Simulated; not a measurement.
**Magnetic state of MnCu2SnS4 from several starts**

Aim: find out whether MnCu2SnS4 carries moments, and which collinear order costs least.

Calculated with an electronic-structure code; PBEsol with U = 4.8 eV on Cu d and U = 3.2 eV on Mn d; plane-wave spin-polarised DFT, collinear, default PAW files, self-consistent single point.

### 1. The starting structure

Symmetry: I-42m, No. 121, tetragonal system. Conventional cell: a = 5.506 Å, b = 5.506 Å, c = 10.835 Å, α = 90.00°, β = 90.00°, γ = 90.00°. Nearest to Mn lie 4 S at 2.40 Å. Cu has 4 S at 2.31 Å nearest. Nearest to Sn lie 4 S at 2.47 Å. Nearest to S lie 2 Cu at 2.31 Å and 1 Mn at 2.40 Å and 1 Sn at 2.47 Å. Farther neighbours and most contacts between anions are not listed.

### 2. Run 1 (ferro +++)

The first start has every moment pointing the same way.

File input.yaml:

```yaml
crystal:
  lattice:
    - [-2.753128, 2.753128, 5.417614]
    - [2.753128, -2.753128, 5.417614]
    - [2.753128, 2.753128, -5.417614]
  atoms:
    - { symbol: Mn, position: [0.0, 0.0, 0.0], spin: 4.5 }
    - { symbol: Cu, position: [0.75, 0.25, 0.5], spin: 1.0 }
    - { symbol: Cu, position: [0.25, 0.75, 0.5], spin: 1.0 }
    - { symbol: Sn, position: [0.5, 0.5, 0.0] }
    - { symbol: S, position: [0.379198, 0.88998, 0.0] }
    - { symbol: S, position: [0.88998, 0.379198, 0.0] }
    - { symbol: S, position: [0.620802, 0.620802, 0.510782] }
    - { symbol: S, position: [0.11002, 0.11002, 0.489218] }
magnetization:
  spin_polarized: true
kpoints:
  mp_grid: { grid: [6, 6, 6] }
hamiltonian:
  xc: pbesol
  hubbard:
    sites:
      - { species: Cu, l: d, u_eff: 4.8 }
      - { species: Mn, l: d, u_eff: 3.2 }
    projectors: ortho-atomic
scf:
  occupations: { method: fermi_dirac, width: 0.05 }
checkpoint:
  write: ground.run
  compress: false
  write_wavefunctions: false
  write_every: 100000
```

The run is started by

```
$ dft run input.yaml --threads 4 --pin off --max-ram 8192MiB --backend cpu --events-out ev --progress --plain --runs-dir out
```

Numbers of over 12 decimals in the logs are rounded to 6 here.

What it wrote:

```text
Engine: dft, aarch64-unknown-linux-gnu
Pseudopotentials: kind: paw
Pseudopotential: Mn, paw, valence charge 15, recommended cutoff 420 eV (normal), Mn.paw
Pseudopotential: Cu, paw, valence charge 19, recommended cutoff 420 eV (normal), Cu.paw
Pseudopotential: Sn, paw, valence charge 14, recommended cutoff 420 eV (normal), Sn.paw
Pseudopotential: S, paw, valence charge 6, recommended cutoff 420 eV (normal), S.paw
Functional definition: PBEsol
  exchange = pbesol_x
  correlation = pbesol_c
Crystal: 8 atoms, lattice volume = 164.256 Å³
Basis set: ecut = 420 eV, 3219 PW (Γ)
Bands: 59, of which v1, the nominal top of the filled ones, is band 46 counted from 1 (45 counted from 0)
Symmetry: 8 space group operations
Space group: I-42m (ITA 121), of the structure as read, at distance tolerance 5.5e-5 Å
Magnetic group: BNS 121.327 (UNI 987), of the structure as read, at distance tolerance 5.5e-5 Å
k-points: 30 of 216 (time reversal used)
Non-local potential: Mn, projectors of the file, l = 0: 3, l = 1: 2, l = 2: 3, l = 3: 1
Non-local potential: Cu, projectors of the file, l = 0: 3, l = 1: 2, l = 2: 3, l = 3: 1
Non-local potential: Sn, projectors of the file, l = 0: 2, l = 1: 2, l = 2: 2, l = 3: 2
Non-local potential: S, projectors of the file, l = 0: 2, l = 1: 2, l = 2: 2
PAW form: soft (Blöchl's): semilocal exchange-correlation on the pseudo side does not see the compensation charge
PAW frozen core: Mn, regenerated for the run's functional, and the local potential with it (the file was generated under x = pbe(κ = 0.804, μ = 0.219515), c = pbe(β = 0.066725))
PAW frozen core: Cu, regenerated for the run's functional, and the local potential with it (the file was generated under x = pbe(κ = 0.804, μ = 0.219515), c = pbe(β = 0.066725))
PAW frozen core: Sn, regenerated for the run's functional, and the local potential with it (the file was generated under x = pbe(κ = 0.804, μ = 0.219515), c = pbe(β = 0.066725))
PAW frozen core: S, regenerated for the run's functional, and the local potential with it (the file was generated under x = pbe(κ = 0.804, μ = 0.219515), c = pbe(β = 0.066725))
PAW one-centre angular grid: Mn, 590 points (default); XC on 64 Gauss nodes
PAW one-centre angular grid: Cu, 590 points (default); XC on 64 Gauss nodes
PAW one-centre angular grid: Sn, 590 points (default); XC on 64 Gauss nodes
PAW one-centre angular grid: S, 110 points (default); XC on 64 Gauss nodes
Initial density: superposition of atomic densities (chi_scale 0.1, normalization cell, long waves kept (reshape's long-wave potential 0.04 eV rms))
Starting moments: Σ|m| = 6.5 μB on 3 of 8 sites
Initial wavefunctions: pseudopotential atomic-orbital guess
Functional: x = pbesol(κ = 0.804, μ = 0.123457), c = pbesol(β = 0.046)
SCF iter   1: F=—  HF=-26547.743113 eV  |F-HF|=—  |Δ(HF+E_count)|=         —  Δρ=2.75e-1 (↑9.40e-2 ↓2.75e-1)  dr2=2.66e2  dr2_m=1.74e1  M=3.322 μB ∫|m|=3.348 μB  β_m=0.30  ethr=3.10e-3  ⟨swp⟩=7.5  Hψ=14505  notcnv=0  defer=10
preconditioner: auto → Kerker (q_TF=auto, 2.473 Å⁻¹)  [metal: Δε(μ)=0.004 eV  Ē_g=11.326 eV  σ=0.050 eV  W_gap=0.02  n_scr=36 (ndim 8)  ℏωp=23.7 eV  f_vac=0.000  D(μ)=8.47/eV (n_scr^D=68)]
spin=Collinear: Kerker preconditioning applied to the charge; magnetization (m = ρ↑ − ρ↓) channel mixes plain (no charge-response kernel on spin).
SCF iter   2: F=—  HF=-26543.130636 eV  |F-HF|=—  |Δ(HF+E_count)|=    4.61e0  Δρ=1.27e-1 (↑6.08e-2 ↓1.27e-1)  dr2=2.95e1  dr2_m=4.54e0  M=4.906 μB ∫|m|=4.944 μB  β_m=0.30  ethr=3.10e-3  ⟨swp⟩=4.7  Hψ=10436  notcnv=0  defer=296
SCF iter   3: F=—  HF=-26537.237460 eV  |F-HF|=—  |Δ(HF+E_count)|=    5.89e0  Δρ=7.23e-2 (↑2.67e-2 ↓7.23e-2)  dr2=5.13e0  dr2_m=2.83e0  M=4.999 μB ∫|m|=5.045 μB  β_m=0.30  ethr=3.10e-3  ⟨swp⟩=3.4  Hψ=7623  notcnv=0  defer=380
SCF iter   4: F=—  HF=-26536.795000 eV  |F-HF|=—  |Δ(HF+E_count)|=   4.42e-1  Δρ=4.19e-2 (↑4.19e-2 ↓2.77e-2)  dr2=9.59e-1  dr2_m=1.74e0  M=4.997 μB ∫|m|=5.023 μB  β_m=0.30  ethr=3.10e-3  ⟨swp⟩=3.1  Hψ=7169  notcnv=0  defer=418
SCF iter   5: F=—  HF=-26536.878420 eV  |F-HF|=—  |Δ(HF+E_count)|=   8.34e-2  Δρ=2.91e-2 (↑2.73e-2 ↓2.91e-2)  dr2=2.84e-1  dr2_m=1.13e0  M=4.999 μB ∫|m|=5.032 μB  β_m=0.30  ethr=1.05e-3  ⟨swp⟩=2.9  Hψ=5579  notcnv=0  defer=424
SCF iter   6: F=—  HF=-26536.978430 eV  |F-HF|=—  |Δ(HF+E_count)|=   1.00e-1  Δρ=2.36e-2 (↑2.36e-2 ↓1.76e-2)  dr2=1.01e-1  dr2_m=6.23e-1  M=4.999 μB ∫|m|=5.037 μB  β_m=0.30  ethr=3.12e-4  ⟨swp⟩=2.4  Hψ=5221  notcnv=0  defer=401
SCF iter   7: F=—  HF=-26537.031191 eV  |F-HF|=—  |Δ(HF+E_count)|=   5.28e-2  Δρ=1.71e-2 (↑1.19e-2 ↓1.71e-2)  dr2=7.16e-2  dr2_m=3.13e-1  M=4.999 μB ∫|m|=5.052 μB  β_m=0.30  ethr=1.12e-4  ⟨swp⟩=3.6  Hψ=7001  notcnv=0  defer=393
Mixer restart at iter 7: flushing history
spin-set hold released at iteration 7 (site moments contracting): the magnetisation degrees of freedom join the quasi-Newton model from the next iteration; the mixer history was flushed
SCF iter   8: F=—  HF=-26537.064645 eV  |F-HF|=—  |Δ(HF+E_count)|=   3.35e-2  Δρ=1.11e-2 (↑1.08e-2 ↓1.11e-2)  dr2=1.79e-2  dr2_m=1.78e-1  M=4.999 μB ∫|m|=5.054 μB  β_m=0.65  ethr=7.87e-5  ⟨swp⟩=2.4  Hψ=5425  notcnv=0  defer=382
SCF iter   9: F=—  HF=-26537.157803 eV  |F-HF|=—  |Δ(HF+E_count)|=   9.32e-2  Δρ=6.99e-3 (↑4.20e-3 ↓6.99e-3)  dr2=1.34e-1  dr2_m=3.31e-3  M=4.999 μB ∫|m|=5.067 μB  β_m=0.52  ethr=1.97e-5  ⟨swp⟩=2.6  Hψ=6571  notcnv=0  defer=382
SCF iter  10: F=—  HF=-26537.118421 eV  |F-HF|=—  |Δ(HF+E_count)|=   3.94e-2  Δρ=8.77e-4 (↑8.77e-4 ↓6.74e-4)  dr2=3.25e-3  dr2_m=7.66e-5  M=4.999 μB ∫|m|=5.067 μB  β_m=0.48  ethr=1.97e-5  ⟨swp⟩=2.6  Hψ=7349  notcnv=0  defer=338
SCF iter  11: F=—  HF=-26537.118017 eV  |F-HF|=—  |Δ(HF+E_count)|=   4.03e-4  Δρ=3.20e-4 (↑3.20e-4 ↓2.89e-4)  dr2=1.14e-3  dr2_m=2.37e-5  M=4.999 μB ∫|m|=5.068 μB  β_m=0.74  ethr=3.57e-6  ⟨swp⟩=2.0  Hψ=4637  notcnv=0  defer=338
SCF iter  12: F=—  HF=-26537.118083 eV  |F-HF|=—  |Δ(HF+E_count)|=   6.58e-5  Δρ=8.44e-5 (↑7.91e-5 ↓8.44e-5)  dr2=8.67e-5  dr2_m=1.03e-6  M=4.999 μB ∫|m|=5.068 μB  β_m=0.87  ethr=1.26e-6  ⟨swp⟩=2.0  Hψ=4587  notcnv=0  defer=338
SCF iter  13: F=—  HF=-26537.118105 eV  |F-HF|=—  |Δ(HF+E_count)|=   2.21e-5  Δρ=3.65e-5 (↑3.65e-5 ↓3.06e-5)  dr2=1.34e-5  dr2_m=1.20e-7  M=4.999 μB ∫|m|=5.068 μB  β_m=0.94  ethr=9.53e-8  ⟨swp⟩=2.1  Hψ=4728  notcnv=0  defer=338
SCF iter  14: F=—  HF=-26537.118108 eV  |F-HF|=—  |Δ(HF+E_count)|=   3.04e-6  Δρ=1.96e-5 (↑1.67e-5 ↓1.96e-5)  dr2=2.55e-6  dr2_m=1.03e-8  M=4.999 μB ∫|m|=5.068 μB  β_m=0.97  ethr=1.47e-8  ⟨swp⟩=2.0  Hψ=4676  notcnv=0  defer=338
SCF iter  15: F=—  HF=-26537.118108 eV  |F-HF|=—  |Δ(HF+E_count)|=   7.63e-8  Δρ=3.89e-6 (↑3.89e-6 ↓3.26e-6)  dr2=2.51e-7  dr2_m=1.36e-9  M=4.999 μB ∫|m|=5.068 μB  β_m=0.97  ethr=2.80e-9  ⟨swp⟩=2.2  Hψ=4665  notcnv=0  defer=338
SCF iter  16: F=-26537.118108 eV  HF=-26537.118108 eV  |F-HF|=2.92e-8  |Δ(HF+E_count)|=   1.81e-8  Δρ=3.42e-6 (↑2.92e-6 ↓3.42e-6)  dr2=8.49e-8  dr2_m=2.79e-10  M=4.999 μB ∫|m|=5.068 μB  ethr=1.10e-10  ⟨swp⟩=10.7  Hψ=12418  notcnv=0
SCF 1 converged in 16 iterations: F = -26537.118108 eV  dr2 = 8.49e-8
  greatest PAW one-centre occupation: 1.003 electrons in one spin orbital (limit 2), on the Mn atom at site 0 (counted from 0), in its partial waves of l = 1
SCF converged after 16 iterations
Magnetization: 4.9986 μB (47.9993 up, 43.0007 down)
Absolute magnetization: 5.0679 μB (∫|ρ↑−ρ↓|, with the PAW one-centre terms)
Spin contamination: 0.0216 ħ² per cell (⟨S²⟩ above its minimum at these occupations)
Per-site moments (μB) at R_I (Å): [(4.197166, 0.989554), (0.023159, 0.954595), (0.023159, 0.954595), (0.020612, 1.017272), (0.019218, 0.954595), (0.019218, 0.954595), (0.019218, 0.954595), (0.019218, 0.954595)]
Free energy (F): -26537.118108 eV
Harris-Foulkes:  -26537.118108 eV  (|F-HF|=2.92e-8)
Internal energy: -26537.117779 eV  (E = F + TS)
E sigma→0 (E₀):  -26537.117944 eV
Entropy (-TS):   -0.000330 eV (-0.041 meV/atom)
Fermi energy:    7.918484 eV
--- Per-component energies (eV) ---
  E_band       = -1499.397686
  E_kinetic    = 1513.658316
  E_local      = -15701.839197  (includes V_loc(G=0)·N_el)
  E_nonlocal   = 1145.507484
  E_hartree    = 7015.950214
  E_xc         = -1047.063944
  E_vxc        = -812.645974  (∫ρ·V_xc dr)
  E_hubbard    = 1.304483  (on-site DFT+U / exact-exchange correction)
  E_vhub       = -53.265654  (the Hubbard potential's part of the band-sum identity)
  E_paw        = -10954.878079  (= ΣΔE_a)
  E_vpaw       = -1622.694046  (= ΣTr[D̂ρ^β])
  E_aug_tail   = 0.000504  (compensation charges beyond the density's cutoff)
  E_ewald      = -8510.872253
  E_core_change = 1.114692  (= ΣΔE_core)
  E_smearing   = -0.000330  (= −TS)
  E_closure    = 0.000000  (closes the sum)
  Σ components = -26537.118108   (vs F -26537.118108, Δ=0.00e0)
Occupation matrices written to <dir>
```

The job ended after 27 s (4 threads of Arm Neoverse V1, shared host; peak memory 0.87 GiB).

Reading the cycles: dr2 is the Hartree energy of the density residual (eV), the measure of convergence; HF is the Harris–Foulkes estimate of the energy, which meets the free energy F at convergence.

Site moment by atom:

```
atom  site moment (μB)
 Mn1              4.20
 Cu2              0.02
 Cu3              0.02
 Sn4              0.02
  S5              0.02
  S6              0.02
  S7              0.02
  S8              0.02
```

The run ends ferromagnetic, with moments up to 4.20 μB; some typed moments fell under 0.15 μB.

### 3. Start 2: ferri +−−

Now an order with opposed moments, at the same cutoff and smearing.

The shells start from the occupation matrices of the lowest run so far, in the hope that the orders share one orbital state.

File input.yaml:

```yaml
crystal:
  lattice:
    - [-2.753128, 2.753128, 5.417614]
    - [2.753128, -2.753128, 5.417614]
    - [2.753128, 2.753128, -5.417614]
  atoms:
    - { symbol: Mn, position: [0.0, 0.0, 0.0], spin: 4.5 }
    - { symbol: Cu, position: [0.75, 0.25, 0.5], spin: -1.0 }
    - { symbol: Cu, position: [0.25, 0.75, 0.5], spin: -1.0 }
    - { symbol: Sn, position: [0.5, 0.5, 0.0] }
    - { symbol: S, position: [0.379198, 0.88998, 0.0] }
    - { symbol: S, position: [0.88998, 0.379198, 0.0] }
    - { symbol: S, position: [0.620802, 0.620802, 0.510782] }
    - { symbol: S, position: [0.11002, 0.11002, 0.489218] }
magnetization:
  spin_polarized: true
kpoints:
  mp_grid: { grid: [6, 6, 6] }
hamiltonian:
  xc: pbesol
  hubbard:
    occupation_matrices:
      a0_more:
        matrix:
          - [0.9892, 0.0, 0.0, 0.0, 0.0]
          - [0.0, 0.9866, 0.0, 0.0, 0.0]
          - [0.0, 0.0, 0.9866, 0.0, 0.0]
          - [0.0, 0.0, 0.0, 0.9955, 0.0]
          - [0.0, 0.0, 0.0, 0.0, 0.9894]
      a0_less:
        matrix:
          - [0.0259, 0.0, 0.0, 0.0, 0.0]
          - [0.0, 0.1079, 0.0, 0.0, 0.0]
          - [0.0, 0.0, 0.1079, 0.0, 0.0]
          - [0.0, 0.0, 0.0, 0.0422, 0.0]
          - [0.0, 0.0, 0.0, 0.0, 0.1068]
      a1_more:
        matrix:
          - [0.9918, 0.0, 0.0, 0.0, 0.0]
          - [0.0, 0.9869, 0.0, 0.0, 0.0]
          - [0.0, 0.0, 0.9869, 0.0, 0.0]
          - [0.0, 0.0, 0.0, 0.9875, 0.0049]
          - [0.0, 0.0, 0.0, 0.0049, 0.9826]
      a1_less:
        matrix:
          - [0.991, 0.0, 0.0, 0.0, 0.0]
          - [0.0, 0.9844, 0.0, 0.0, 0.0]
          - [0.0, 0.0, 0.9844, 0.0, 0.0]
          - [0.0, 0.0, 0.0, 0.9866, 0.0034]
          - [0.0, 0.0, 0.0, 0.0034, 0.9792]
      a2_more:
        matrix:
          - [0.9918, 0.0, 0.0, 0.0, 0.0]
          - [0.0, 0.9869, 0.0, 0.0, 0.0]
          - [0.0, 0.0, 0.9869, 0.0, 0.0]
          - [0.0, 0.0, 0.0, 0.9875, -0.0049]
          - [0.0, 0.0, 0.0, -0.0049, 0.9826]
      a2_less:
        matrix:
          - [0.991, 0.0, 0.0, 0.0, 0.0]
          - [0.0, 0.9844, 0.0, 0.0, 0.0]
          - [0.0, 0.0, 0.9844, 0.0, 0.0]
          - [0.0, 0.0, 0.0, 0.9866, -0.0034]
          - [0.0, 0.0, 0.0, -0.0034, 0.9792]
    sites:
      - { site: 0, l: d, u_eff: 3.2, starting_ns: [{ spin: up, occupation_matrix: a0_more }, { spin: down, occupation_matrix: a0_less }] }
      - { site: 1, l: d, u_eff: 4.8, starting_ns: [{ spin: up, occupation_matrix: a1_less }, { spin: down, occupation_matrix: a1_more }] }
      - { site: 2, l: d, u_eff: 4.8, starting_ns: [{ spin: up, occupation_matrix: a2_less }, { spin: down, occupation_matrix: a2_more }] }
    projectors: ortho-atomic
scf:
  occupations: { method: fermi_dirac, width: 0.05 }
  lower_state_search: "off"
checkpoint:
  write: ground.run
  compress: false
  write_wavefunctions: false
  write_every: 100000
```

What it wrote:

```text
[...]
Crystal: 8 atoms, lattice volume = 164.256 Å³
Basis set: ecut = 420 eV, 3219 PW (Γ)
Bands: 59, of which v1, the nominal top of the filled ones, is band 46 counted from 1 (45 counted from 0)
Symmetry: 8 space group operations
[...]
k-points: 30 of 216 (time reversal used)
[...]
Starting moments: Σ|m| = 6.5 μB on 3 of 8 sites
[...]
SCF iter   1: F=—  HF=-26547.498301 eV  |F-HF|=—  |Δ(HF+E_count)|=         —  Δρ=2.75e-1 (↑7.39e-2 ↓2.75e-1)  dr2=2.50e2  dr2_m=1.79e1  M=-0.753 μB ∫|m|=1.901 μB  β_m=0.30  ethr=3.10e-3  ⟨swp⟩=6.3  Hψ=13964  notcnv=0  defer=57
[...]
SCF iter  16: F=-26537.118108 eV  HF=-26537.118108 eV  |F-HF|=1.06e-8  |Δ(HF+E_count)|=   2.03e-9  Δρ=3.65e-6 (↑3.65e-6 ↓3.14e-6)  dr2=9.49e-8  dr2_m=8.05e-10  M=4.999 μB ∫|m|=5.068 μB  ethr=1.10e-10  ⟨swp⟩=10.0  Hψ=14909  notcnv=0
SCF 1 converged in 16 iterations: F = -26537.118108 eV  dr2 = 9.49e-8
[...]
SCF converged after 16 iterations
Magnetization: 4.9986 μB (47.9993 up, 43.0007 down)
Absolute magnetization: 5.0679 μB (∫|ρ↑−ρ↓|, with the PAW one-centre terms)
[...]
Per-site moments (μB) at R_I (Å): [(4.197159, 0.989554), (0.023156, 0.954595), (0.023156, 0.954595), (0.020612, 1.017272), (0.019217, 0.954595), (0.019217, 0.954595), (0.019217, 0.954595), (0.019217, 0.954595)]
Free energy (F): -26537.118108 eV
[...]
Internal energy: -26537.117779 eV  (E = F + TS)
E sigma→0 (E₀):  -26537.117944 eV
Entropy (-TS):   -0.000330 eV (-0.041 meV/atom)
Fermi energy:    7.918510 eV
[...]
--- Specified on-site occupations, and those of the state reported ---
  electrons in the specified blocks: 25.0606 specified, 25.0604 found
  site 2 (l=d) ↑: largest change of an orbital's occupation 0.0042; electrons 4.9256 specified, 4.9358 found; spectral distance 0.0048
[...]
site 2 (l=d) ↓: largest change of an orbital's occupation 0.0042; electrons 4.9357 specified, 4.9255 found; spectral distance 0.0048
[...]
Occupation matrices written to <dir>
```

The job ended after 26 s (4 threads; peak memory 0.88 GiB).

Site moment by atom:

```
atom  site moment (μB)
 Mn1              4.20
 Cu2              0.02
 Cu3              0.02
 Sn4              0.02
  S5              0.02
  S6              0.02
  S7              0.02
  S8              0.02
```

The run ends ferromagnetic, with moments up to 4.20 μB; some typed moments fell under 0.15 μB.

### 4. Run 3 (antiferro q=(0,1/2,0) +−+−+−)

Wavevectors q are in fractions of the reciprocal vectors of the first cell as typed.

To compare like with like, the orbital state of the lowest run so far is carried over.

The cell is doubled to 16 atoms to hold this order.

Edit input.yaml of step 3 so:

```diff
@@ -3,3 +3,3 @@
     - [-2.753128, 2.753128, 5.417614]
-    - [2.753128, -2.753128, 5.417614]
+    - [5.506256, -5.506256, 10.835228]
     - [2.753128, 2.753128, -5.417614]
@@ -7,9 +7,17 @@
     - { symbol: Mn, position: [0.0, 0.0, 0.0], spin: 4.5 }
-    - { symbol: Cu, position: [0.75, 0.25, 0.5], spin: -1.0 }
-    - { symbol: Cu, position: [0.25, 0.75, 0.5], spin: -1.0 }
-    - { symbol: Sn, position: [0.5, 0.5, 0.0] }
-    - { symbol: S, position: [0.379198, 0.88998, 0.0] }
-    - { symbol: S, position: [0.88998, 0.379198, 0.0] }
-    - { symbol: S, position: [0.620802, 0.620802, 0.510782] }
-    - { symbol: S, position: [0.11002, 0.11002, 0.489218] }
+    - { symbol: Mn, position: [0.0, 0.5, 0.0], spin: -4.5 }
+    - { symbol: Cu, position: [0.75, 0.125, 0.5], spin: 1.0 }
+    - { symbol: Cu, position: [0.75, 0.625, 0.5], spin: -1.0 }
+    - { symbol: Cu, position: [0.25, 0.375, 0.5], spin: 1.0 }
+    - { symbol: Cu, position: [0.25, 0.875, 0.5], spin: -1.0 }
+    - { symbol: Sn, position: [0.5, 0.25, 0.0] }
+    - { symbol: Sn, position: [0.5, 0.75, 0.0] }
+    - { symbol: S, position: [0.379198, 0.44499, 0.0] }
+    - { symbol: S, position: [0.379198, 0.94499, 0.0] }
+    - { symbol: S, position: [0.88998, 0.189599, 0.0] }
+    - { symbol: S, position: [0.88998, 0.689599, 0.0] }
+    - { symbol: S, position: [0.620802, 0.310401, 0.510782] }
+    - { symbol: S, position: [0.620802, 0.810401, 0.510782] }
+    - { symbol: S, position: [0.11002, 0.05501, 0.489218] }
+    - { symbol: S, position: [0.11002, 0.55501, 0.489218] }
 magnetization:
@@ -17,3 +25,3 @@
 kpoints:
-  mp_grid: { grid: [6, 6, 6] }
+  mp_grid: { grid: [6, 3, 6] }
 hamiltonian:
@@ -66,4 +74,7 @@
       - { site: 0, l: d, u_eff: 3.2, starting_ns: [{ spin: up, occupation_matrix: a0_more }, { spin: down, occupation_matrix: a0_less }] }
-      - { site: 1, l: d, u_eff: 4.8, starting_ns: [{ spin: up, occupation_matrix: a1_less }, { spin: down, occupation_matrix: a1_more }] }
-      - { site: 2, l: d, u_eff: 4.8, starting_ns: [{ spin: up, occupation_matrix: a2_less }, { spin: down, occupation_matrix: a2_more }] }
+      - { site: 1, l: d, u_eff: 3.2, starting_ns: [{ spin: up, occupation_matrix: a0_less }, { spin: down, occupation_matrix: a0_more }] }
+      - { site: 2, l: d, u_eff: 4.8, starting_ns: [{ spin: up, occupation_matrix: a1_more }, { spin: down, occupation_matrix: a1_less }] }
+      - { site: 3, l: d, u_eff: 4.8, starting_ns: [{ spin: up, occupation_matrix: a1_less }, { spin: down, occupation_matrix: a1_more }] }
+      - { site: 4, l: d, u_eff: 4.8, starting_ns: [{ spin: up, occupation_matrix: a2_more }, { spin: down, occupation_matrix: a2_less }] }
+      - { site: 5, l: d, u_eff: 4.8, starting_ns: [{ spin: up, occupation_matrix: a2_less }, { spin: down, occupation_matrix: a2_more }] }
     projectors: ortho-atomic
```

What it wrote:

```text
[...]
Crystal: 16 atoms, lattice volume = 328.512 Å³
Basis set: ecut = 420 eV, 6445 PW (Γ)
Bands: 117, of which v1, the nominal top of the filled ones, is band 91 counted from 1 (90 counted from 0)
Symmetry: 1 space group operations
[...]
k-points: 56 of 108 (time reversal used)
[...]
Starting moments: Σ|m| = 13 μB on 6 of 16 sites
[...]
Free energy (F): -53074.254983 eV
[...]
Internal energy: -53074.254868 eV  (E = F + TS)
E sigma→0 (E₀):  -53074.254925 eV
Entropy (-TS):   -0.000115 eV (-0.007 meV/atom)
Fermi energy:    7.835722 eV
[...]
--- Specified on-site occupations, and those of the state reported ---
  electrons in the specified blocks: 50.1212 specified, 50.1271 found
[...]
and 4 further, of a largest change up to 0.0016
Occupation matrices written to <dir>
[key lines of the parts left out:]
SCF converged after 17 iterations
Magnetization: 0.0000 μB (91.0000 up, 91.0000 down)
```

Elapsed: 2.4 min, on 4 threads; peak memory 3.3 GiB; 9.6 min of CPU time.

Site moment by atom:

```
atom  site moment (μB)
 Mn1              4.19
 Mn2             -4.19
 Cu3              0.01
 Cu4             -0.01
 Cu5             -0.01
 Cu6              0.01
 Sn7              0.00
 Sn8              0.00
  S9              0.00
 S10              0.00
 S11              0.00
 S12              0.00
 S13              0.00
 S14              0.00
 S15              0.00
 S16              0.00
```

The run ends antiferromagnetic, with moments up to 4.19 μB; some typed moments fell under 0.15 μB, 1.17 meV an atom below the first run in free energy.

[end of part 1 of 2]

[Logs and program files are shortened in this print: banners, set-up blocks, solver, clock and traceback lines can be left out without a mark of their own.]

[Logs are printed without paths, hosts, clocks, repeated set-up lines and the standing remarks that a program may print on its own settings, such as how far it seeks lower states.]

[Hosts, paths, dates, database ids (printed as entryN), source tags and the programs' standing remarks are cut or masked in the printed files.]

[Where a cell is said to come from a database of computed structures, the database is the Materials Project.]
